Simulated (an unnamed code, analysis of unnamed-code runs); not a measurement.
# CsCaF3 (Pm-3m), nudged elastic band: V_F hop (3.2 Å) (q = 0), part 3 of 3

How high is the barrier when F changes place in CsCaF3 (Pm-3m)? The case: V_F hop (3.2 Å), charge 0, in a cell of 60 host atoms with 1 F taken out.

unnamed code; plane-wave PAW DFT, PBEsol; nudged elastic band between two relaxed defect structures.

So far, barrier forward (eV): step 4 (nudged elastic band, charge 0, PBEsol) 1.31; step 6 (barrier from single points, PBEsol, denser k-mesh) 1.30; step 8 (barrier from single points, r2SCAN) 1.63.

## Step 10: Band with another choice: a cutoff far too low

This step: plane-wave PAW DFT, PBEsol; nudged elastic band between two relaxed defect structures.

q0_M1.try0/input.yaml

```yaml
crystal:
  lattice:
    - [8.98746481, 4.4937324, 0.0]
    - [-8.98746481, 8.98746481, 0.0]
    - [0.0, 0.0, 8.98746481]
  atoms:
    - { symbol: Cs, position: [-1.997e-05, 0.00026694, 0.00026001] }
    - { symbol: Cs, position: [0.33304195, 0.33303267, 0.00023054] }
    - { symbol: Cs, position: [0.6665203, 0.16642703, 0.00024105] }
    - { symbol: Ca, position: [-0.00040892, 0.25008641, 0.2504001] }
    - { symbol: Ca, position: [0.33324753, 0.08334324, 0.25040691] }
    - { symbol: Ca, position: [0.66468576, 0.41489699, 0.25040282] }
    - { symbol: F, position: [0.16647895, 0.16674969, 0.25038201] }
    - { symbol: F, position: [0.50000553, -6.885e-05, 0.25043916] }
    - { symbol: F, position: [0.83147303, 0.33218539, 0.25044431] }
    - { symbol: F, position: [0.1662272, 0.41677768, 0.25041147] }
    - { symbol: F, position: [0.49941219, 0.24944794, 0.25036991] }
    - { symbol: F, position: [0.83324021, 0.08334498, 0.25040666] }
    - { symbol: F, position: [-0.00018735, 0.24975277, 0.0003498] }
    - { symbol: F, position: [0.33324921, 0.08331571, 0.00041796] }
    - { symbol: F, position: [0.66517299, 0.4152658, 0.00079548] }
    - { symbol: Cs, position: [-2.245e-05, 0.000263, 0.50055286] }
    - { symbol: Cs, position: [0.33307409, 0.33310255, 0.50062437] }
    - { symbol: Cs, position: [0.66650732, 0.16642229, 0.50055924] }
    - { symbol: Ca, position: [3.694e-05, 0.24958802, 0.7504109] }
    - { symbol: Ca, position: [0.33324735, 0.08333997, 0.7504018] }
    - { symbol: Ca, position: [0.66664378, 0.41664527, 0.75042972] }
    - { symbol: F, position: [0.16614481, 0.16602118, 0.75044384] }
    - { symbol: F, position: [0.50032981, 0.0006442, 0.75034871] }
    - { symbol: F, position: [0.83352393, 0.33325602, 0.75042811] }
    - { symbol: F, position: [0.16870607, 0.41548265, 0.75032769] }
    - { symbol: F, position: [0.49965965, 0.25011531, 0.75039983] }
    - { symbol: F, position: [0.83322815, 0.08335179, 0.7503887] }
    - { symbol: F, position: [-0.00021285, 0.24971477, 0.50046285] }
    - { symbol: F, position: [0.33325243, 0.0833793, 0.50038937] }
    - { symbol: F, position: [0.66531895, 0.41532437, 0.50000645] }
    - { symbol: Cs, position: [0.00242807, 0.49878952, -0.00308206] }
    - { symbol: Cs, position: [0.33342577, 0.83358408, 0.00019215] }
    - { symbol: Cs, position: [0.66421426, 0.66810459, -0.00313425] }
    - { symbol: Ca, position: [0.00180697, 0.75178433, 0.25039941] }
    - { symbol: Ca, position: [0.33324805, 0.58334348, 0.25040448] }
    - { symbol: Ca, position: [0.66690443, 0.91660179, 0.25040082] }
    - { symbol: F, position: [0.16776053, 0.66820893, 0.25034691] }
    - { symbol: F, position: [0.498761, 0.49849687, 0.25049597] }
    - { symbol: F, position: [0.83502219, 0.83450108, 0.2503045] }
    - { symbol: F, position: [0.16706647, 0.91724701, 0.25048975] }
    - { symbol: F, position: [0.50027431, 0.7499077, 0.25038661] }
    - { symbol: F, position: [0.00127214, 0.75139104, 0.00080042] }
    - { symbol: F, position: [0.33332374, 0.58335157, 0.00032228] }
    - { symbol: F, position: [0.66668903, 0.9169889, 0.00033973] }
    - { symbol: Cs, position: [0.00227633, 0.49858774, 0.50394047] }
    - { symbol: Cs, position: [0.3334514, 0.83365096, 0.50057918] }
    - { symbol: Cs, position: [0.66406465, 0.66788993, 0.50387081] }
    - { symbol: Ca, position: [-0.00014706, 0.75004355, 0.75037895] }
    - { symbol: Ca, position: [0.33324784, 0.58334157, 0.75040225] }
    - { symbol: Ca, position: [0.66645999, 0.9171001, 0.75039116] }
    - { symbol: F, position: [0.1660169, 0.66606872, 0.75038583] }
    - { symbol: F, position: [0.50045244, 0.50058783, 0.75038638] }
    - { symbol: F, position: [0.83301053, 0.83347048, 0.75042858] }
    - { symbol: F, position: [0.16685597, 0.9165592, 0.75036765] }
    - { symbol: F, position: [0.49779618, 0.75119705, 0.75048672] }
    - { symbol: F, position: [0.8332265, 0.58335534, 0.75045046] }
    - { symbol: F, position: [0.0012428, 0.75138743, 0.50001211] }
    - { symbol: F, position: [0.33316127, 0.58333349, 0.50048323] }
    - { symbol: F, position: [0.66669357, 0.91690077, 0.50045151] }
basis:
  ecutwfc: 120
  xc_grid: 2
hamiltonian:
  xc: pbesol
kpoints:
  mp_grid: { grid: [1, 1, 1], shift: [0.25, 0.25, 0.25] }
magnetization:
  spin_polarized: true
  initial_magnetization: 1
  spin_locking: { lock_magnetization: hard }
scf:
  occupations: { method: fixed }
  max_iter: 100
output:
  forces: true
neb:
  images: 5
  f_tol: 0.04
  climbing: true
  initial_path: idpp
  max_iterations: 15
  order_check: false
  final_atoms:
    - { symbol: Cs, position: [-0.00013023, 7.029e-05, 0.00057882] }
    - { symbol: Cs, position: [0.33077676, 0.33076906, -0.00336669] }
[... 3 atom lines left out ...]
    - { symbol: Ca, position: [0.66845331, 0.41575697, 0.25039092] }
[... 2 atom lines left out ...]
    - { symbol: F, position: [0.83374304, 0.33275361, 0.25043149] }
[... 1 atom line left out ...]
    - { symbol: F, position: [0.50156395, 0.2496911, 0.2503502] }
[... 3 atom lines left out ...]
    - { symbol: F, position: [0.66774402, 0.41601654, 0.00075841] }
[... 14 atom lines left out ...]
    - { symbol: F, position: [0.66780488, 0.41601567, 0.50003014] }
[... 2 atom lines left out ...]
    - { symbol: Cs, position: [0.66895386, 0.669259, -0.00331376] }
    - { symbol: Ca, position: [-0.00081175, 0.7501261, 0.25037501] }
    - { symbol: Ca, position: [0.33128937, 0.58436404, 0.25042472] }
[... 2 atom lines left out ...]
    - { symbol: F, position: [0.83400045, 0.58246414, 0.2502915] }
    - { symbol: F, position: [0.83281649, 0.83341338, 0.25038788] }
[... 1 atom line left out ...]
    - { symbol: F, position: [0.49820689, 0.75039187, 0.25046591] }
[... 5 atom lines left out ...]
    - { symbol: Cs, position: [0.66904545, 0.66936085, 0.50415154] }
[... 11 atom lines left out ...]
    - { symbol: F, position: [0.66656966, 0.91696663, 0.50045103] }
```

Launch:

```console
> dft run input.yaml --threads 32 --pin off --max-ram 84787MiB --backend cuda --events-out ev --progress --plain --runs-dir out --max-vram 78GiB
```

Numbers of over 12 decimals in the logs are rounded to 6 here.

The log of the run:

```text
Warning: neb: disabling space-group detection — the band's intermediate images generally break the endpoint symmetry, so the full k-mesh is solved, and no spatial operation symmetrises the density, ex [...]
Warning: basis.ecutwfc = 120 eV is below the records' recommended 420 eV, and the density's cutoff is lower with it unless basis.ecutrho_ratio is high enough to keep the records' density cutoff: compa [...]
Engine: dft, aarch64-unknown-linux-gnu
[...]
Pseudopotential: Cs, paw, valence charge 9, recommended cutoff 420 eV (normal), Cs.paw
Pseudopotential: Ca, paw, valence charge 10, recommended cutoff 420 eV (normal), Ca.paw
Pseudopotential: F, paw, valence charge 7, recommended cutoff 420 eV (normal), F.paw
Functional definition: PBEsol
[...]
Crystal: 59 atoms, lattice volume = 1088.937 Å³
Basis set: ecut = 120 eV, 3183 PW (Γ), exchange–correlation on 72×96×72 points (8 copies of the dense FFT grid, shifted against one another)
Bands: 296, of which v1, the nominal top of the filled ones, is band 237 counted from 1 (236 counted from 0)
[...]
k-points: 1
[...]
Functional: x = pbesol(κ = 0.804, μ = 0.123457), c = pbesol(β = 0.046)
SCF iter   1: F=—  HF=-115375.685686 eV  |F-HF|=—  |Δ(HF+E_count)|=         —  Δρ=3.36e-1 (↑3.36e-1 ↓3.34e-1)  dr2=3.56e3  dr2_m=1.54e-2  M=1.000 μB ∫|m|=1.023 μB  β_m=0.30  ethr=3.10e-3  ⟨swp⟩=6.0  H [...]
[...]
spin=Collinear: Resta preconditioning applied to the charge; magnetization (m = ρ↑ − ρ↓) channel mixes plain (no charge-response kernel on spin).
SCF iter   2: F=—  HF=-114492.187684 eV  |F-HF|=—  |Δ(HF+E_count)|=    8.83e2  Δρ=1.90e-1 (↑1.90e-1 ↓1.89e-1)  dr2=7.35e2  dr2_m=4.80e-2  M=1.000 μB ∫|m|=1.048 μB  β_m=0.43  ethr=3.10e-3  ⟨swp⟩=3.5  H [...]
[...]
SCF iter  11: F=-114156.709865 eV  HF=-114156.709865 eV  |F-HF|=1.10e-8  |Δ(HF+E_count)|=   5.98e-8  Δρ=3.20e-7 (↑3.18e-7 ↓3.20e-7)  dr2=1.80e-8  dr2_m=2.21e-12  M=1.000 μB ∫|m|=1.012 μB  ethr=2.11e-1 [...]
SCF 1 converged in 11 iterations: F = -114156.709865 eV  dr2 = 1.80e-8
[...]
SCF 74 converged in 8 iterations: F = -114178.602723 eV  dr2 = 1.22e-8
[...]
Error: NEB band did not converge after 15 iterations: max|band force component| = 1.37e0 eV/Å (threshold 4.0e-2); raise `neb.max_iterations` in a new run, which can start from the last band evaluated  [...]
[...]
```

Run time: 20 s. Hardware: 1 × NVIDIA GB200 with 32 threads of Arm Neoverse V2, shared host; peak memory 1.5 GiB.

No converged result was reached; the numbers in the log don't describe the system.

The program's message: “Error: NEB band did not converge after 15 iterations: max|band force component| = 1.37e0 eV/Å (threshold 4.0e-2); raise `neb.max_iterations` in a new run, which can start from the last band evaluated …”

The fault put into the input: a cutoff far too low.

What was changed: a cutoff far too low.

Cause: the basis is far too small for these potentials. Fix: go back to the recommended cutoff.

## Step 11: Outcome

- barrier forward: 1.31 eV
- barrier backward: 1.31 eV
- end less start: -0.01 eV
- hop length: 3.20 Å
- band iterations, as the log counts them: 6
- barrier from single points, PBEsol, denser k-mesh: 1.30 eV
- barrier from single points, r2SCAN: 1.63 eV

In words: The top of the band lies 1.31 eV above the start and 1.31 eV above the end, which are alike in energy and neighbours. With an assumed prefactor of 1e13 per second it gives one hop a second along this one path at about 510 K; whether such hops link up through the crystal wasn't checked. At the top F38 stands 2.12 Å from its nearest Ca, 0.13 Å closer than at the start. Across functionals on this path (PBEsol 1.309 and r2SCAN 1.629 eV) the forward values spread by 0.319 eV. The order of the top as a saddle was not checked for all atoms, so a bent path could be lower. What this leaves open: one k-point off the zone centre stands for the whole zone; periodic copies of the defect are only 9.0 Å apart; PBEsol makes the gap too small and tends to spread out bound carriers; spin–orbit coupling, which can matter with heavy atoms, is left out.

[Logs are printed without paths, hosts, clocks, repeated set-up lines and the standing remarks that a program may print on its own settings, such as how far it seeks lower states.]

[Hosts, paths, dates, database ids (printed as entryN), source tags and the programs' standing remarks are cut or masked in the printed files.]
